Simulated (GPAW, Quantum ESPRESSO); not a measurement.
# NiSe (Sederholmite, P6_3/mmc): the Ni K absorption edge, part 4 of 4

Aim: the Ni K edge of NiSe (Sederholmite, P6_3/mmc) by two routes, a Lanczos recursion (XSpectra) and a sum over empty bands (GPAW), to see which features are robust.

Quantum ESPRESSO 7.5 and GPAW 26.7.0; core-hole supercells, plane-wave PAW LDA.

So far. Step 7 (Spectrum with XCH, Ni atom 3 (Quantum ESPRESSO)): The total-energy difference is 8343.86 eV. One term is added: -28.76 eV, since the hole is spin-paired here and a spin-polarised one costs that much less in the free atom (computed apart). The photon energy is then 8315.10 eV. The tabulated edge of the element is 8333 eV. The functional leaves an error in such absolute values: in the free atom LDA prices this hole 17.6 eV below PBE (computed apart), and PBE is itself good to a few eV.

### Step 11. Spectrum with XCH, Ni atom 3 (GPAW)

Level of this step: X-ray absorption from dipole matrix elements to empty bands, plane-wave PAW LDA (GPAW).

The holes are 6.3 Å apart. The excited electron is kept in the cell, where it fills the lowest empty states and screens the hole. After the field has converged, empty bands are computed with the density fixed and the dipole matrix elements are summed.

File xas.py:

```python
import numpy as np
from ase import Atoms
from ase.parallel import parprint, paropen
from gpaw import GPAW, PW, FermiDirac, Mixer, MixerDif, setup_paths
from gpaw.test import gen
setup_paths.insert(0, '.')
gen('Ni', name='fch1s', xcname='LDA', corehole=(1, 0, 1), write_xml=True)
from gpaw.mpi import world
world.barrier()

atoms = Atoms('Se6Ni6',
    cell=[[-5.49195, 3.17077881, 0],
     [-5.49195, -3.17077881, 0],
     [3.6613, 0, 5.3562]],
    scaled_positions=[[0.25, 0.91666667, 0.75],
     [0.58333333, 0.25, 0.75],
     [0.91666667, 0.58333333, 0.75],
     [0.41666667, 0.75, 0.25],
     [0.75, 0.08333333, 0.25],
     [0.08333333, 0.41666667, 0.25],
     [0.16666667, 0.16666667, 0.5],
     [0.5, 0.5, 0.5],
     [0.83333333, 0.83333333, 0.5],
     [0, 0, 0],
     [0.33333333, 0.33333333, 0],
     [0.66666667, 0.66666667, 0]],
    magmoms=[0.0, 0.0, 0.0, 0.0, 0.0, 0.0, 2.0, 2.0, 2.0, -2.0, -2.0, -2.0],
    pbc=True)
atoms.calc = calc = GPAW(legacy_gpaw=True, mode=PW(500, force_complex_dtype=True), xc='LDA', setups={6: 'fch1s'},
    kpts={'size': (3, 3, 3), 'gamma': True}, occupations=FermiDirac(0.1),
    charge=-1, mixer=MixerDif(0.05, 8, 50), maxiter=150,
    convergence={'density': 0.0001, 'eigenstates': 1e-6}, txt='scf.txt')
energy = atoms.get_potential_energy() + calc.get_reference_energy()
ef = calc.get_fermi_level()
out = dict(energy=energy, fermi=ef, forces=atoms.get_forces().tolist(), magmoms=atoms.get_magnetic_moments().tolist())
parprint(f'all-electron energy {energy:.4f} eV, Fermi level {ef:.4f} eV')
ev = np.array([[calc.get_eigenvalues(k, s) for k in range(len(calc.get_ibz_k_points()))] for s in range(calc.get_number_of_spins())])
out['homo'], out['lumo'], out['counts'] = ev[ev < ef].max(), ev[ev > ef].min(), sorted(set((ev < ef).sum((0, 2)).tolist()))
out['filled'] = (ev[:, 0] < ef).sum(1).tolist()

from ase.units import Ha
from gpaw.xas import dipole_matrix_elements
nb = int(calc.get_number_of_electrons() / 2) + 144
top, nb = nb, nb + 8 + nb // 12
nscf = calc.fixed_density(kpts={'size': (4, 4, 4), 'gamma': True}, nbands=nb,
    convergence={'bands': top, 'eigenstates': 5e-3}, maxiter=60, txt='nscf.txt')
cell = atoms.cell.array
ops = [cell.T @ U.T @ np.linalg.inv(cell.T) for U in nscf.wfs.kd.symmetry.op_scc]
E = np.arange(-6, 34, 0.1)
fwhm = np.interp(E, [4, 25], [1.44, 3.5])
Y, X, zero, highest = 0, 0, 1e9, 1e9
for spin in range(nscf.get_number_of_spins()):
    wfs = nscf.wfs
    mine = wfs.bd.get_slice()  # this rank's bands
    A = dipole_matrix_elements(wfs.setups[6])
    eps = np.zeros((wfs.kd.nibzkpts, nb))
    d = np.zeros((3, A.shape[1], wfs.kd.nibzkpts, nb), complex)
    for kpt in wfs.kpt_u:
        if kpt.s == spin and 6 in kpt.P_ani:
            eps[kpt.k, mine] = kpt.eps_n * Ha
            d[:, :, kpt.k, mine] = (kpt.weight * wfs.nspins / 2) ** 0.5 * np.inner(A, kpt.P_ani[6])
    world.sum(eps)
    world.sum(d)
    T = np.einsum('amkn,bmkn->abkn', d, d.conj()).real
    T = sum(np.einsum('ai,ijkn,bj->abkn', R, T, R) for R in ops) / len(ops)
    empty = eps > ef
    zero, highest = min(zero, eps[empty].min()), min(highest, eps[:, top - 1].min())
    lines = [(eps, T, empty)] if spin == 0 else lines + [(eps, T, empty)]
for eps, T, empty in lines:
    f = np.einsum('aakn->akn', T).reshape(3, -1)
    x = eps.ravel() - zero
    w = np.interp(x, E, fwhm) / 2.35482
    g = np.exp(-0.5 * ((E[:, None] - x) / w) ** 2) / (w * (2 * np.pi) ** 0.5)
    Y = Y + (f * empty.ravel()) @ g.T
    X = X + (f * ~empty.ravel()) @ g.T
out.update(E=E.round(2).tolist(), xas=Y.tolist(), xes=X.tolist(), zero=zero, valid=highest - zero, nk=len(eps), nb=nb)
for i in range(0, len(E), 10):
    parprint(f'{E[i]:7.2f}', *(f'{v:10.3e}' for v in Y[:, i]))
import json
with paropen('out.json', 'w') as f:
    json.dump(out, f)
```

Run with:

```
$ OMP_NUM_THREADS=1 mpirun -n 4 gpaw python xas.py
```

Numbers of over 12 decimals in the logs are rounded to 6 here.

The log of the run:

```text
Input parameters:
  charge: -1
  convergence: {density: 0.0001,
                eigenstates: 1e-06}
  kpts: {gamma: True,
         size: (3, 3, 3)}
  maxiter: 150
  mixer: {backend: pulay,
          beta: 0.05,
          method: difference,
          nmaxold: 8,
          weight: 50}
  mode: {ecut: 500.0,
         force_complex_dtype: True,
         name: pw}
  occupations: {fixmagmom: False,
                name: fermi-dirac,
                width: 0.1}
  setups: {6: fch1s}

Initialize ...

[... PAW data sets ...]

Reference energy: -635550.229415  # eV

Spin-polarized calculation.
Initial magnetic moment: 0.000000

[... convergence settings ...]
Symmetries present (total): 1
  [... symmetry matrices ...]

27 k-points: 3 x 3 x 3 Monkhorst-Pack grid
14 k-points in the irreducible part of the Brillouin zone
       k-points in crystal coordinates                weights
   0:     0.00000000    0.00000000    0.00000000          1/27
   1:     0.00000000    0.00000000    0.33333333          2/27
   2:     0.00000000    0.33333333   -0.33333333          2/27
   3:     0.00000000    0.33333333    0.00000000          2/27
   4:     0.00000000    0.33333333    0.33333333          2/27
   5:     0.33333333   -0.33333333   -0.33333333          2/27
   6:     0.33333333   -0.33333333    0.00000000          2/27
   7:     0.33333333   -0.33333333    0.33333333          2/27
   8:     0.33333333    0.00000000   -0.33333333          2/27
   9:     0.33333333    0.00000000    0.00000000          2/27
          ...
  13:     0.33333333    0.33333333    0.33333333          2/27

Wave functions: Plane wave expansion
  Cutoff energy: 500.000 eV
  Number of coefficients (min, max): 4718, 4748
  Pulay-stress correction: 0.000000 eV/Ang^3 (de/decut=0.000000)
  Using FFTW library
  Wavefunction extrapolation:
    Improved wavefunction reuse through dual PAW basis

Occupation numbers: Fermi-Dirac:
  width: 0.1000  # eV

Eigensolver
   Davidson(niter=2)

Densities:
  Coarse grid: 35*35*35 grid
  Fine grid: 70*70*70 grid
  Total Charge: 0.000000

Density mixing:
  Method: difference
  Backend: pulay
  Linear mixing parameter: 0.05
  old densities: 8
  Width of damping distribution: 1.1
  Damping of long wavelength oscillations: 50

[... Hamiltonian set-up ...]
Number of atoms: 12
Number of atomic orbitals: 96
Number of bands in calculation: 84
Number of valence electrons: 133
Bands to converge: occupied

... initialized

Initializing position-dependent things.

Density initialized from atomic densities
Creating initial wave functions:
  84 bands from LCAO basis set

              Se       Se

                Se
        Ni        Nie      Ni

            Se       Se
        Ni        Ni       Ni

Atomic positions and initial magnetic moments

Positions:
   0 Se    -3.661300   -2.113853    4.017150    ( 0.0000,  0.0000,  0.0000)
   1 Se    -1.830650    1.056926    4.017150    ( 0.0000,  0.0000,  0.0000)
   2 Se    -5.491950    1.056926    4.017150    ( 0.0000,  0.0000,  0.0000)
   3 Se    -5.491950   -1.056926    1.339050    ( 0.0000,  0.0000,  0.0000)
   4 Se    -3.661300    2.113853    1.339050    ( 0.0000,  0.0000,  0.0000)
   5 Se    -1.830650   -1.056926    1.339050    ( 0.0000,  0.0000,  0.0000)
   6 Ni    -0.000000    0.000000    2.678100    ( 0.0000,  0.0000,  2.0000)
   7 Ni    -3.661300    0.000000    2.678100    ( 0.0000,  0.0000,  2.0000)
   8 Ni    -7.322600   -0.000000    2.678100    ( 0.0000,  0.0000,  2.0000)
   9 Ni     0.000000    0.000000    0.000000    ( 0.0000,  0.0000, -2.0000)
  10 Ni    -3.661300   -0.000000    0.000000    ( 0.0000,  0.0000, -2.0000)
  11 Ni    -7.322600    0.000000    0.000000    ( 0.0000,  0.0000, -2.0000)

Unit cell:
           periodic     x           y           z      points  spacing
  1. axis:    yes   -5.491950    3.170779    0.000000    35     0.1485
[...]
iter:  16  -123.255490c  -4.39  -3.49    -0.0060
iter:  17  -123.255286c  -6.08c -4.10c   -0.0062

Converged after 17 iterations.

Dipole moment: (0.092179, -0.000002, 0.000001) |e|*Ang

Total magnetic moment: (0.000000, 0.000000, -0.006162)
Local magnetic moments:
   0 Se ( 0.000000,  0.000000,  0.000256)
   1 Se ( 0.000000,  0.000000,  0.000256)
   2 Se ( 0.000000,  0.000000,  0.000256)
   3 Se ( 0.000000,  0.000000,  0.000256)
   4 Se ( 0.000000,  0.000000,  0.000256)
   5 Se ( 0.000000,  0.000000,  0.000256)
   6 Ni ( 0.000000,  0.000000, -0.008906)
   7 Ni ( 0.000000,  0.000000,  0.000931)
   8 Ni ( 0.000000,  0.000000,  0.000932)
   9 Ni ( 0.000000,  0.000000,  0.000341)
  10 Ni ( 0.000000,  0.000000,  0.000342)
  11 Ni ( 0.000000,  0.000000, -0.000488)

Energy contributions relative to reference atoms: (reference = -635550.229415)

Kinetic:       +130.889533
Potential:     -112.000610
External:        +0.000000
XC:            -142.057871
Entropy (-ST):   -0.211562
Local:           +0.019443
SIC:             +0.000000
--------------------------
Free energy:   -123.361067
Extrapolated:  -123.255286

Spin contamination: 0.099346 electrons
Showing only first 2 kpts
                      Up                     Down
 Kpt  Band  Eigenvalues  Occupancy  Eigenvalues  Occupancy
  0    64      7.86480    0.98678      7.86316    0.98700
  0    65      8.19170    0.73963      8.19121    0.74058
  0    66      9.04364    0.00057      9.04025    0.00059
  0    67      9.04378    0.00057      9.04040    0.00059

  1    64      7.80654    0.99258      7.80440    0.99273
  1    65      7.80702    0.99254      7.80487    0.99270
  1    66      8.22764    0.66477      8.22652    0.66728
  1    67      8.22772    0.66459      8.22660    0.66710

Fermi level: 8.29611

No gap
No difference between direct/indirect transitions

Forces in eV/Ang:
  0 Se    0.40615    0.22518    0.27762
  1 Se   -0.39782    0.23954    0.27765
  2 Se   -0.00823   -0.46396    0.27751
  3 Se    0.00824    0.46394   -0.27750
  4 Se    0.39780   -0.23954   -0.27764
  5 Se   -0.40614   -0.22517   -0.27761
  6 Ni    0.00000    0.00000   -0.00001
  7 Ni   -0.00002    0.00003   -0.00165
  8 Ni    0.00002   -0.00003    0.00165
  9 Ni    0.00000   -0.00007    0.00683
 10 Ni   -0.00000    0.00007   -0.00682
 11 Ni    0.00000   -0.00000   -0.00001
Scalar-relativistic atomic LDA calculation for Ni (Nickel, Z=28)
Core hole in 1s state (1s occupation: 1.0)
600 radial gridpoints.
|------------------------------------------------|
|------------------------------------------------|
[... the atom generator's iteration count ...]

Energy contributions:
-------------------------
Kinetic:    +1223.879998
XC:           -53.069850
Potential:  -2381.487479
-------------------------
Total:      -1210.677332

state      eigenvalue         ekin         rmax
-----------------------------------------------
1s^1.0 :  -313.251645   396.006150        0.035
2s^2.0 :   -38.906168    76.597504        0.200
2p^6.0 :   -34.441347    76.049442        0.159
3s^2.0 :    -4.869961    17.150216        0.620
3p^6.0 :    -3.433483    15.489639        0.618
3d^8.0 :    -0.952222    10.900287        0.583
4s^2.0 :    -0.570148     1.970813        1.987
4p^0.0 :    -0.336120     1.272665        2.418
-----------------------------------------------
(units: Bohr and Hartree)

Generating PAW setup
Kinetic energy of the core from tauc = 1048.795935
Cutoffs:
rc(s)=2.200
rc(p)=2.280
rc(d)=2.150
rc(vbar)=2.220
rc(comp)=2.180
rc(nct)=2.280

Kinetic energy of the core states: 1039.798244
Charge: 1.0
Core electrons: 11.0
Valence electrons: 16.0
Pseudo-core charge: 0.029719
Shape function alpha=2.104
Pseudo-electron charge 3.652668
state    eigenvalue         norm
--------------------------------
4s(2) :    -0.570148     1.118509
*s    :     0.429852
3p(6) :    -3.433483     0.035119
4p(0) :    -0.336120     1.018635
3d(8) :    -0.952222     0.146902
*d    :     0.047778
--------------------------------

Diagonalizing with gridspacing h=0.050

state   all-electron     PAW
-------------------------------
4s:      -0.570148    -0.570533
3p:      -3.433483    -3.434132
3d:      -0.952222    -0.952912
*f:                   -0.019534
-------------------------------
all-electron energy -635673.4847 eV, Fermi level 8.2961 eV
  -6.00  7.396e-30  7.391e-30  1.266e-29
  -5.00  2.206e-23  2.204e-23  3.283e-23
  -4.00  4.692e-18  4.689e-18  5.993e-18
  -3.00  7.166e-14  7.163e-14  7.856e-14
  -2.00  8.000e-11  7.996e-11  7.763e-11
  -1.00  6.919e-09  6.916e-09  6.468e-09
  -0.00  5.612e-08  5.610e-08  5.462e-08
[...]
31.00  2.860e-07  2.860e-07  3.048e-07
  32.00  2.946e-07  2.946e-07  3.197e-07
  33.00  3.059e-07  3.059e-07  3.217e-07
```

The Ni K spectrum, Ni atom 3, excited-electron core hole (neutral cell) (energy from the lowest empty level; intensity scaled to a mean of 1 over the first 20 eV; polarised curves are means over the symmetry-equivalent atoms):

```
E (eV)  isotropic  ε ⊥ c  ε ∥ c
  -2.0       0.00   0.00   0.00
  -1.0       0.02   0.02   0.02
   0.0       0.15   0.15   0.15
   1.0       0.16   0.17   0.15
   2.0       0.05   0.05   0.04
   3.0       0.17   0.17   0.16
   4.0       0.54   0.47   0.67
   5.0       0.87   0.83   0.93
   6.0       1.43   1.54   1.22
   7.0       1.86   1.90   1.77
   8.0       1.63   1.63   1.65
   9.0       1.24   1.24   1.23
  10.0       1.04   1.01   1.09
  11.0       1.08   1.05   1.12
  12.0       1.17   1.21   1.10
  13.0       1.18   1.23   1.10
  14.0       1.20   1.23   1.13
  15.0       1.25   1.29   1.18
  16.0       1.23   1.23   1.24
  17.0       1.13   1.06   1.28
  18.0       1.05   0.97   1.23
  19.0       1.06   1.01   1.15
  20.0       1.07   1.06   1.10
  21.0       1.05   1.05   1.04
  22.0       1.00   1.02   0.96
  23.0       0.97   1.00   0.91
  24.0       0.96   0.99   0.91
  25.0       0.96   0.97   0.94
  26.0       0.95   0.95   0.95
  27.0       0.91   0.90   0.92
  28.0       0.84   0.83   0.86
  29.0       0.80   0.78   0.83
  30.0       0.79   0.78   0.82
  31.0       0.81   0.79   0.84
  32.0       0.84   0.81   0.88
```

Main maxima below 30 eV (height): 0.5 eV (0.20), 7.1 eV (1.86) and 15.3 eV (1.26). 

The total-energy difference is 8311.70 eV.

### Step 12. The two programs side by side

The line shapes differ (Lorentzian half width 0.72 eV up to 4 eV, rising linearly to 1.75 eV at 25 eV (not a setting of the program: the run's 0.4 eV curve was folded afterwards with a further Lorentzian), against Gaussian full width 1.44 eV up to 4 eV, rising linearly to 3.5 eV at 25 eV), so both get a further Gaussian of 1.5 eV full width before they are compared; the Lorentzian tails remain.

```
E (eV)  XSpectra  GPAW
 -2.00      0.08  0.00
 -1.25      0.10  0.03
 -0.50      0.14  0.08
  0.25      0.19  0.14
  1.00      0.21  0.14
  1.75      0.21  0.10
  2.50      0.26  0.13
  3.25      0.38  0.28
  4.00      0.56  0.53
  4.75      0.75  0.81
  5.50      0.97  1.15
  6.25      1.21  1.52
  7.00      1.36  1.73
  7.75      1.37  1.67
  8.50      1.28  1.44
  9.25      1.18  1.21
 10.00      1.13  1.08
 10.75      1.12  1.07
 11.50      1.14  1.12
 12.25      1.18  1.17
 13.00      1.22  1.18
 13.75      1.24  1.20
 14.50      1.26  1.22
 15.25      1.28  1.24
 16.00      1.28  1.22
 16.75      1.26  1.16
 17.50      1.24  1.10
 18.25      1.22  1.06
 19.00      1.21  1.06
 19.75      1.22  1.06
 20.50      1.23  1.06
 21.25      1.23  1.03
 22.00      1.21  1.01
 22.75      1.19  0.98
 23.50      1.18  0.97
 24.25      1.19  0.96
 25.00      1.19  0.96
 25.75      1.20  0.95
 26.50      1.20  0.93
 27.25      1.18  0.89
 28.00      1.16  0.85
 28.75      1.14  0.81
 29.50      1.13  0.80
 30.25      1.13  0.80
 31.00      1.14  0.81
 31.75      1.16  0.83
```

```
                                                                          XSpectra        GPAW
                                                k mesh of the spectrum       5×5×5       4×4×4
                                                           cutoff (eV)         639         500
highest intensity below 24 eV after the common broadening, eV (height)  7.4 (1.39)  7.2 (1.74)
                                    zero, corrected photon energy (eV)      8315.1      8311.7
                                    core time, hole field and spectrum      51 min           –
```

### Step 13. With and without the hole

XSpectra's curves. Both curves are counted from their own zero, so only the shift of weight within the empty states shows.

```
E (eV)  no hole   XCH
  -2.0     0.07  0.07
  -1.0     0.10  0.10
   0.0     0.19  0.19
   1.0     0.22  0.21
   2.0     0.19  0.20
   3.0     0.29  0.31
   4.0     0.50  0.56
   5.0     0.71  0.80
   6.0     1.03  1.14
   7.0     1.35  1.44
   8.0     1.36  1.38
   9.0     1.23  1.18
  10.0     1.14  1.12
  11.0     1.10  1.11
  12.0     1.18  1.17
  13.0     1.27  1.23
  14.0     1.25  1.24
  15.0     1.30  1.29
  16.0     1.36  1.29
  17.0     1.32  1.25
  18.0     1.27  1.22
  19.0     1.24  1.20
  20.0     1.27  1.23
  21.0     1.31  1.24
  22.0     1.28  1.20
  23.0     1.23  1.18
  24.0     1.24  1.18
  25.0     1.26  1.19
  26.0     1.28  1.21
  27.0     1.25  1.20
  28.0     1.22  1.16
  29.0     1.21  1.13
  30.0     1.19  1.12
  31.0     1.18  1.14
  32.0     1.21  1.16
```

With each curve scaled to its own mean, the area from −2 to 6 eV with the hole is 2.9 against 2.7, and the centre of weight from −1 to 20 eV moves by -0.2 eV (first and strongest maxima below 20 eV: 0.5 eV (0.23), 7.4 eV (1.39), 13.1 eV (1.27) and 16.0 eV (1.36) without the hole, 0.5 eV (0.22), 7.1 eV (1.44) and 15.5 eV (1.30) with it), a small effect on these measures.

### Step 14. Runs not followed above

These runs aren't followed: redraws of a spectrum that repeat one shown, runs with a planted fault or a state judged unsound, or a program's part that gave no sound spectrum.

| program | step | status | elapsed |
| --- | --- | --- | --- |
| Quantum ESPRESSO | no core hole, redrawn | converged | 11 s |
| Quantum ESPRESSO | spectrum with XCH, redrawn | converged | 7.2 s |

### Step 15. Outcome

```yaml
absorber_and_edge: Ni K, atom 3 of the ground-state input (counted from 1)
surroundings: 6 Se at 2.50 Å (octahedral, site symmetry -3m)
highest_intensity_below_24_ev_xspectra_narrow_line: 7.1 eV above the zero, height 1.44
photon_energy_of_the_zero_with_the_added_terms: 8315.1 eV (raw 8343.9 eV; LDA puts this hole about 18 eV below PBE, itself good to a few eV)
```

In words: The two programs agree on where the features lie, less on their heights: 15 % r.m.s. remains over the first 14 eV after a relative shift of 0.2 eV, and their photon-energy zeros differ by 3.4 eV. What differs may come from the PAW partial waves, meshes, cutoffs and line shapes. An offset of the zeros of this size is more than meshes or line shapes can give; the atomic core treatment of the two data sets is the likely place. In XSpectra the Ni K edge of atom 3, with 6 Se at 2.50 Å (octahedral, site symmetry -3m), has its highest intensity of the first 24 eV at 7.1 eV above the zero, near 8322 eV in photon energy (LDA puts this hole about 18 eV below PBE, itself good to a few eV), 1.4 times the mean level of the first 20 eV (Lorentzian half width 0.72 eV up to 4 eV, rising linearly to 1.75 eV at 25 eV (not a setting of the program: the run's 0.4 eV curve was folded afterwards with a further Lorentzian)). In XSpectra: With each curve scaled to its own mean, the area from −2 to 6 eV with the hole is 2.9 against 2.7, and the centre of weight from −1 to 20 eV moves by -0.2 eV (first and strongest maxima below 20 eV: 0.5 eV (0.23), 7.4 eV (1.39), 13.1 eV (1.27) and 16.0 eV (1.36) without the hole, 0.5 eV (0.22), 7.1 eV (1.44) and 15.5 eV (1.30) with it), a small effect on these measures. The quadrupole part peaks at 0.5 eV with 0.5 % of the dipole spectrum's mean level. 3 further runs of this session are left out of this account as redundant. The unit cell's mesh shows no gap over 0.35 eV. That is right for a metallic compound; for a small-gap or correlated insulator it would be the fault of the functional or of the assumed magnetic order, and the hole would be screened too well. Quadrupole 1s→3d transitions, which feed the pre-edge, are not in the dipole spectrum. The starting moments shrank to 0.00 μB or less, so this is hardly a magnetic state. The holes are only 6.3 Å apart, so the shape is probably not converged with cell size; no larger cell was run here. Lifetime broadening is put in by hand, and intensities beyond about 20 eV depend on it and on the partial waves. The structure is a published determination, not relaxed.

[Banner, clock and machine lines of the logs are left out without a mark of their own.]

[Logs are printed without paths, hosts, clocks, repeated set-up lines and the standing remarks that a program may print on its own settings, such as how far it seeks lower states.]

[Hosts, paths, dates, database ids (printed as entryN), source tags and the programs' standing remarks are cut or masked in the printed files.]

[Lists of maxima count a maximum above −3 eV only where it reaches 4 % of the highest in the window and stands out from its surroundings by 2 % of it (1.5 % where it reaches 55 %); shoulders and weaker maxima are passed over, and of the rest the first, up to two pre-edge ones and the few strongest are named.]
